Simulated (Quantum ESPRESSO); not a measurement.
# BeS (F-43m): phonons against volume, part 2 of 8

Which modes of BeS drive its thermal expansion?

What experiment has found for this phase:
- heat capacity C_P per formula unit 34.2 J/mol/K and bulk modulus 105 GPa near room temperature (given in “High-Throughput Prediction of Finite-Temperature Properties using the Quasi-Harmonic Approximation”, 2016, arXiv:1603.06924)

Quantum ESPRESSO 7.5; DFT LDA, scalar-relativistic, plane waves, GBRV ultrasoft pseudopotentials.

So far. Step 2 (Probe on a coarse mesh): The start is under -3.2 GPa at this level and looks like an insulator or semiconductor on this mesh.

The database entry behind the starting cell differs from later determinations by our own check (0.1 to 0.3 % short, probably kX units), so it need not match the best structure at ambient conditions.

## Step 3: Finding the static equilibrium

The vibrations must be taken about the equilibrium of this functional, not about the starting cell, so the structure is relaxed.

The input, relax.in:

```
 &control
    calculation='vc-relax',
    prefix='x',
    outdir='./tmp',
    pseudo_dir='./pseudo',
    tprnfor=.true.,
    tstress=.true.,
    forc_conv_thr=2.0d-05,
    etot_conv_thr=1.0d-07,
    nstep=40,
 /
 &system
    ibrav=0,
    nat=2,
    ntyp=2,
    ecutwfc=45.0,
    ecutrho=270.0,
    occupations='fixed',
    nbnd=7,
 /
 &electrons
    conv_thr=1.0d-11,
    mixing_beta=0.7,
    electron_maxstep=100,
 /
 &ions
 /
 &cell
    press_conv_thr=0.1,
 /
ATOMIC_SPECIES
 Be      9.0122  Be.upf
 S      32.0600  S.upf
CELL_PARAMETERS angstrom
     0.000000000    2.425000000    2.425000000
     2.425000000    0.000000000    2.425000000
     2.425000000    2.425000000    0.000000000
ATOMIC_POSITIONS crystal
 Be     0.000000000   0.000000000   0.000000000
 S      0.250000000   0.250000000   0.250000000
K_POINTS automatic
 6 6 6 0 0 0
```

On the command line:

```
$ OMP_NUM_THREADS=1 mpirun -n 8 pw.x -nk 8 -in relax.in > relax.out
```

The program printed:

```text
[banner, memory and clock lines left out]
Program PWSCF v.7.5

     Message from routine setup:
     using ibrav=0 with symmetry is DISCOURAGED, use correct ibrav instead

     G-vector sticks info

     bravais-lattice index     =            0
     lattice parameter (alat)  =       6.4808  a.u.
     unit-cell volume          =     192.4695 (a.u.)^3
     number of atoms/cell      =            2
     number of atomic types    =            2
     number of electrons       =        10.00
     number of Kohn-Sham states=            7
     kinetic-energy cutoff     =      45.0000  Ry
     charge density cutoff     =     270.0000  Ry
     scf convergence threshold =      1.0E-11
     mixing beta               =       0.7000
     number of iterations used =            8  plain     mixing
     energy convergence thresh.=      1.0E-07
     force convergence thresh. =      2.0E-05
     press convergence thresh. =      1.0E-01
     Exchange-correlation=  SLA  PZ   NOGX NOGC
                           (   1   1   0   0   0   0   0)
     nstep                     =           40

     celldm(1)=   6.480755  celldm(2)=   0.000000  celldm(3)=   0.000000
     celldm(4)=   0.000000  celldm(5)=   0.000000  celldm(6)=   0.000000

     crystal axes: (cart. coord. in units of alat)
               a(1) = (   0.000000   0.707107   0.707107 )
               a(2) = (   0.707107   0.000000   0.707107 )
               a(3) = (   0.707107   0.707107   0.000000 )

     reciprocal axes: (cart. coord. in units 2 pi/alat)
               b(1) = ( -0.707107  0.707107  0.707107 )
               b(2) = (  0.707107 -0.707107  0.707107 )
               b(3) = (  0.707107  0.707107 -0.707107 )

     PseudoPot. # 1 for Be read from file:
     ./pseudo/Be.upf
     Pseudo is Ultrasoft, Zval =  4.0
     Using radial grid of  769 points,  6 beta functions with:
                l(1) =   0
                l(2) =   0
                l(3) =   0
                l(4) =   1
                l(5) =   1
                l(6) =   2
     Q(r) pseudized with 10 coefficients,  rinner =    1.000   1.000   1.000
                                                       1.000   1.000

     PseudoPot. # 2 for S  read from file:
     ./pseudo/S.upf
     Pseudo is Ultrasoft + core correction, Zval =  6.0
     Using radial grid of  907 points,  6 beta functions with:
                l(1) =   0
                l(2) =   0
                l(3) =   1
                l(4) =   1
                l(5) =   2
                l(6) =   2
     Q(r) pseudized with  8 coefficients,  rinner =    1.300   1.300   1.300
                                                       1.300   1.300

     atomic species   valence    mass     pseudopotential
     Be                4.00     9.01220     Be( 1.00)
     S                 6.00    32.06000     S ( 1.00)

     24 Sym. Ops. (no inversion) found

   Cartesian axes

     site n.     atom                  positions (alat units)
         1        Be     tau(   1) = (   0.0000000   0.0000000   0.0000000  )
         2        S      tau(   2) = (   0.3535534   0.3535534   0.3535534  )

     number of k points=    16
                       cart. coord. in units 2pi/alat
        k(    1) = (   0.0000000   0.0000000   0.0000000), wk =   0.0092593
        k(    2) = (   0.1178511   0.1178511  -0.1178511), wk =   0.0740741
        k(    3) = (   0.2357023   0.2357023  -0.2357023), wk =   0.0740741
        k(    4) = (  -0.3535534  -0.3535534   0.3535534), wk =   0.0370370
        k(    5) = (   0.2357023   0.0000000  -0.0000000), wk =   0.0555556
        k(    6) = (   0.3535534   0.1178511  -0.1178511), wk =   0.2222222
        k(    7) = (  -0.2357023  -0.4714045   0.4714045), wk =   0.2222222
        k(    8) = (  -0.1178511  -0.3535534   0.3535534), wk =   0.2222222
        k(    9) = (   0.0000000  -0.2357023   0.2357023), wk =   0.1111111
        k(   10) = (   0.4714045   0.0000000  -0.0000000), wk =   0.0555556
        k(   11) = (  -0.1178511  -0.5892557   0.5892557), wk =   0.2222222
        k(   12) = (  -0.0000000  -0.4714045   0.4714045), wk =   0.1111111
        k(   13) = (  -0.7071068   0.0000000   0.0000000), wk =   0.0277778
        k(   14) = (  -0.2357023  -0.4714045   0.7071068), wk =   0.2222222
        k(   15) = (  -0.1178511  -0.3535534   0.5892557), wk =   0.2222222
        k(   16) = (  -0.7071068   0.2357023   0.0000000), wk =   0.1111111

     Dense  grid:    14331 G-vectors     FFT dimensions: (  36,  36,  36)

     Smooth grid:     7799 G-vectors     FFT dimensions: (  27,  27,  27)

     Initial potential from superposition of free atoms

     starting charge       9.9998, renormalised to      10.0000
     Starting wfcs are    9 randomized atomic wfcs

     per-process dynamical memory:    20.0 Mb

     Self-consistent Calculation

     iteration #  1     ecut=    45.00 Ry     beta= 0.70
     Davidson diagonalization with overlap
     ethr =  1.00E-02,  avg # of iterations =  4.1

     Threshold (ethr) on eigenvalues was too large:
     Diagonalizing with lowered threshold

     Davidson diagonalization with overlap
     ethr =  4.27E-04,  avg # of iterations =  2.3

     total energy              =     -52.24424235 Ry
     estimated scf accuracy    <       0.04406641 Ry

     iteration #  2     ecut=    45.00 Ry     beta= 0.70
     Davidson diagonalization with overlap
     ethr =  4.41E-04,  avg # of iterations =  2.2

     total energy              =     -52.24858329 Ry
     estimated scf accuracy    <       0.00209529 Ry

     iteration #  3     ecut=    45.00 Ry     beta= 0.70
     Davidson diagonalization with overlap
     ethr =  2.10E-05,  avg # of iterations =  5.8

     total energy              =     -52.24909627 Ry
     estimated scf accuracy    <       0.00004945 Ry

     iteration #  4     ecut=    45.00 Ry     beta= 0.70
     Davidson diagonalization with overlap
     ethr =  4.95E-07,  avg # of iterations =  6.2

     total energy              =     -52.24915486 Ry
     estimated scf accuracy    <       0.00000265 Ry

     iteration #  5     ecut=    45.00 Ry     beta= 0.70
     Davidson diagonalization with overlap
     ethr =  2.65E-08,  avg # of iterations =  5.4

     total energy              =     -52.24915705 Ry
     estimated scf accuracy    <       0.00000009 Ry

     iteration #  6     ecut=    45.00 Ry     beta= 0.70
     Davidson diagonalization with overlap
     ethr =  8.76E-10,  avg # of iterations =  5.5

     total energy              =     -52.24915714 Ry
     estimated scf accuracy    <          8.2E-09 Ry

     iteration #  7     ecut=    45.00 Ry     beta= 0.70
     Davidson diagonalization with overlap
[...]
celldm(4)=   0.000000  celldm(5)=   0.000000  celldm(6)=   0.000000

     crystal axes: (cart. coord. in units of alat)
               a(1) = (   0.000000   0.699443   0.699443 )
               a(2) = (   0.699443  -0.000000   0.699443 )
               a(3) = (   0.699443   0.699443   0.000000 )

     reciprocal axes: (cart. coord. in units 2 pi/alat)
               b(1) = ( -0.714855  0.714855  0.714855 )
               b(2) = (  0.714855 -0.714855  0.714855 )
               b(3) = (  0.714855  0.714855 -0.714855 )

     PseudoPot. # 1 for Be read from file:
     ./pseudo/Be.upf
     Pseudo is Ultrasoft, Zval =  4.0
     Using radial grid of  769 points,  6 beta functions with:
                l(1) =   0
                l(2) =   0
                l(3) =   0
                l(4) =   1
                l(5) =   1
                l(6) =   2
     Q(r) pseudized with 10 coefficients,  rinner =    1.000   1.000   1.000
                                                       1.000   1.000

     PseudoPot. # 2 for S  read from file:
     ./pseudo/S.upf
     Pseudo is Ultrasoft + core correction, Zval =  6.0
     Using radial grid of  907 points,  6 beta functions with:
                l(1) =   0
                l(2) =   0
                l(3) =   1
                l(4) =   1
                l(5) =   2
                l(6) =   2
     Q(r) pseudized with  8 coefficients,  rinner =    1.300   1.300   1.300
                                                       1.300   1.300

     atomic species   valence    mass     pseudopotential
     Be                4.00     9.01220     Be( 1.00)
     S                 6.00    32.06000     S ( 1.00)

     24 Sym. Ops. (no inversion) found

   Cartesian axes

     site n.     atom                  positions (alat units)
         1        Be     tau(   1) = (  -0.0000000   0.0000000  -0.0000000  )
         2        S      tau(   2) = (   0.3497214   0.3497214   0.3497214  )

     number of k points=    16
                       cart. coord. in units 2pi/alat
[...]
k(    9) = (  -0.0000000  -0.2382849   0.2382849), wk =   0.1111111
        k(   10) = (   0.4765699   0.0000000  -0.0000000), wk =   0.0555556
        k(   11) = (  -0.1191425  -0.5957123   0.5957123), wk =   0.2222222
        k(   12) = (  -0.0000000  -0.4765699   0.4765699), wk =   0.1111111
        k(   13) = (  -0.7148548  -0.0000000   0.0000000), wk =   0.0277778
        k(   14) = (  -0.2382849  -0.4765699   0.7148548), wk =   0.2222222
        k(   15) = (  -0.1191425  -0.3574274   0.5957123), wk =   0.2222222
        k(   16) = (  -0.7148548   0.2382849   0.0000000), wk =   0.1111111

     Dense  grid:    13851 G-vectors     FFT dimensions: (  36,  36,  36)

     Smooth grid:     7631 G-vectors     FFT dimensions: (  27,  27,  27)

     Initial potential from superposition of free atoms

     starting charge       9.9998, renormalised to      10.0000
     Starting wfcs are    9 randomized atomic wfcs

     per-process dynamical memory:    27.4 Mb

     Self-consistent Calculation

[...]
c_bands:  1 eigenvalues not converged
[...]
total energy              =     -52.24982061 Ry
[...]
iteration # 10     ecut=    45.00 Ry     beta= 0.70
     Davidson diagonalization with overlap
     ethr =  1.77E-11,  avg # of iterations =  2.0

     total energy              =     -52.24982061 Ry
     estimated scf accuracy    <          5.5E-11 Ry

     iteration # 11     ecut=    45.00 Ry     beta= 0.70
     Davidson diagonalization with overlap
     ethr =  5.46E-13,  avg # of iterations =  4.2

     total energy              =     -52.24982061 Ry
     estimated scf accuracy    <          1.1E-11 Ry

     iteration # 12     ecut=    45.00 Ry     beta= 0.70
     Davidson diagonalization with overlap
     ethr =  1.10E-13,  avg # of iterations =  2.7

     total energy              =     -52.24982061 Ry
     estimated scf accuracy    <          2.9E-11 Ry

     iteration # 13     ecut=    45.00 Ry     beta= 0.70
     Davidson diagonalization with overlap
     ethr =  1.10E-13,  avg # of iterations =  1.0

     total energy              =     -52.24982061 Ry
     estimated scf accuracy    <          2.1E-11 Ry

     iteration # 14     ecut=    45.00 Ry     beta= 0.70
     Davidson diagonalization with overlap
     ethr =  1.10E-13,  avg # of iterations =  1.0

     total energy              =     -52.24982061 Ry
     estimated scf accuracy    <          1.4E-11 Ry

     iteration # 15     ecut=    45.00 Ry     beta= 0.70
     Davidson diagonalization with overlap
     ethr =  1.10E-13,  avg # of iterations =  2.5

     total energy              =     -52.24982061 Ry
     estimated scf accuracy    <          4.1E-13 Ry

     iteration # 16     ecut=    45.00 Ry     beta= 0.70
     Davidson diagonalization with overlap
     ethr =  1.00E-13,  avg # of iterations =  1.0

     total energy              =     -52.24982061 Ry
     estimated scf accuracy    <          3.1E-13 Ry

     iteration # 17     ecut=    45.00 Ry     beta= 0.70
     Davidson diagonalization with overlap
     ethr =  1.00E-13,  avg # of iterations =  1.0

     End of self-consistent calculation

          k = 0.0000 0.0000 0.0000 (   941 PWs)   bands (ev):

[...]
k = 0.1191 0.1191-0.1191 (   941 PWs)   bands (ev):

[...]
k = 0.2383 0.2383-0.2383 (   956 PWs)   bands (ev):

[...]
k = 0.2383 0.0000-0.0000 (   950 PWs)   bands (ev):

[...]
k = 0.3574 0.1191-0.1191 (   953 PWs)   bands (ev):

[...]
k =-0.2383-0.4766 0.4766 (   942 PWs)   bands (ev):

[...]
k =-0.1191-0.3574 0.3574 (   945 PWs)   bands (ev):

[...]
k =-0.0000-0.2383 0.2383 (   941 PWs)   bands (ev):

   -91.4254  -7.3428   2.4692   3.8009   5.2437  11.8866  12.2302

          k = 0.4766 0.0000-0.0000 (   950 PWs)   bands (ev):

   -91.4254  -6.6385   1.7471   3.4255   3.4255   9.3242  11.1756

          k =-0.1191-0.5957 0.5957 (   956 PWs)   bands (ev):

   -91.4254  -6.0523   0.8587   2.3370   3.2644   9.5597  11.8005

          k =-0.0000-0.4766 0.4766 (   955 PWs)   bands (ev):

   -91.4254  -5.9930   0.9312   1.4210   3.7384  10.3567  14.7182

          k =-0.7149-0.0000 0.0000 (   950 PWs)   bands (ev):

   -91.4254  -5.8756   0.5157   2.9315   2.9315   8.5430  10.4775

          k =-0.2383-0.4766 0.7149 (   947 PWs)   bands (ev):

   -91.4254  -6.4092   1.1557   2.5750   3.6907  11.3206  12.5390

          k =-0.1191-0.3574 0.5957 (   952 PWs)   bands (ev):

   -91.4254  -5.9925   0.6321   2.1210   3.1816  11.7171  12.6489

          k =-0.7149 0.2383 0.0000 (   956 PWs)   bands (ev):

   -91.4254  -5.8274   0.9526   2.1226   2.3191  10.6768  12.2494

     highest occupied, lowest unoccupied level (ev):     5.7198    8.5430

!    total energy              =     -52.24982061 Ry
     estimated scf accuracy    <          1.3E-14 Ry

     The total energy is the sum of the following terms:
     one-electron contribution =     -16.22046109 Ry
     hartree contribution      =       7.83564969 Ry
     xc contribution           =     -13.32112856 Ry
     ewald contribution        =     -30.54388065 Ry

     convergence has been achieved in  17 iterations

     Forces acting on atoms (cartesian axes, Ry/au):

     atom    1 type  1   force =     0.00000000    0.00000000    0.00000000
     atom    2 type  2   force =    -0.00000000   -0.00000000   -0.00000000

     Total force =     0.000000     Total SCF correction =     0.000000

     Computing stress (Cartesian axis) and pressure

          total   stress  (Ry/bohr**3)                   (kbar)     P=       -0.11
  -0.00000072   0.00000000  -0.00000000           -0.11        0.00       -0.00
   0.00000000  -0.00000072  -0.00000000            0.00       -0.11       -0.00
   0.00000000  -0.00000000  -0.00000072            0.00       -0.00       -0.11

     XML data file, charge density, pseudopotentials, collected wavefunctions
```

Elapsed: 3.8 s, on 8 MPI ranks of Arm Neoverse V2, shared host.

Relaxation path:

```tsv
step	energy less that of the first step (eV)	largest force (eV/Å)	volume (Å³)
1	0.0000	0.0000	28.52
2	-0.0068	0.0000	28.07
3	-0.0092	0.0000	27.58
4	-0.0092	0.0000	27.60
5	-0.0092	0.0000	27.60
6	-0.0090	0.0000	27.60
```

```tsv
conventional cell, symmetrised	before	after	change
a (Å)	4.850	4.797	-1.1 %
b (Å)	4.850	4.797	-1.1 %
c (Å)	4.850	4.797	-1.1 %
volume (Å³/atom)	14.26	13.80	-3.2 %
```

Final coordinates:

```cif
data_structure
_symmetry_space_group_name_H-M 'P 1'
_symmetry_Int_Tables_number 1
_cell_length_a 3.3923
_cell_length_b 3.3923
_cell_length_c 3.3923
_cell_angle_alpha 60.000
_cell_angle_beta 60.000
_cell_angle_gamma 60.000
_cell_volume 27.60
loop_
_atom_site_label
_atom_site_type_symbol
_atom_site_fract_x
_atom_site_fract_y
_atom_site_fract_z
_atom_site_occupancy
Be1 Be 0.00000 0.00000 0.00000 1
S2 S 0.25000 0.25000 0.25000 1
```

Numbers from this step:

```yaml
volume_per_atom: 13.80 Å³
pressure: -0.01100 GPa
gap_on_the_k_mesh: 2.823 eV
```

After the last step pw.x solved the final cell once more on a basis chosen for it, which moves the energy without moving the atoms.

[end of part 2 of 8]

[Logs are printed without paths, hosts, clocks, repeated set-up lines and the standing remarks that a program may print on its own settings, such as how far it seeks lower states.]

[Hosts, paths, dates, database ids (printed as entryN), source tags and the programs' standing remarks are cut or masked in the printed files.]

[A step with changed settings may run another functional than the one named; its input shows which.]

[Of the runs on displaced cells, only some may be shown.]
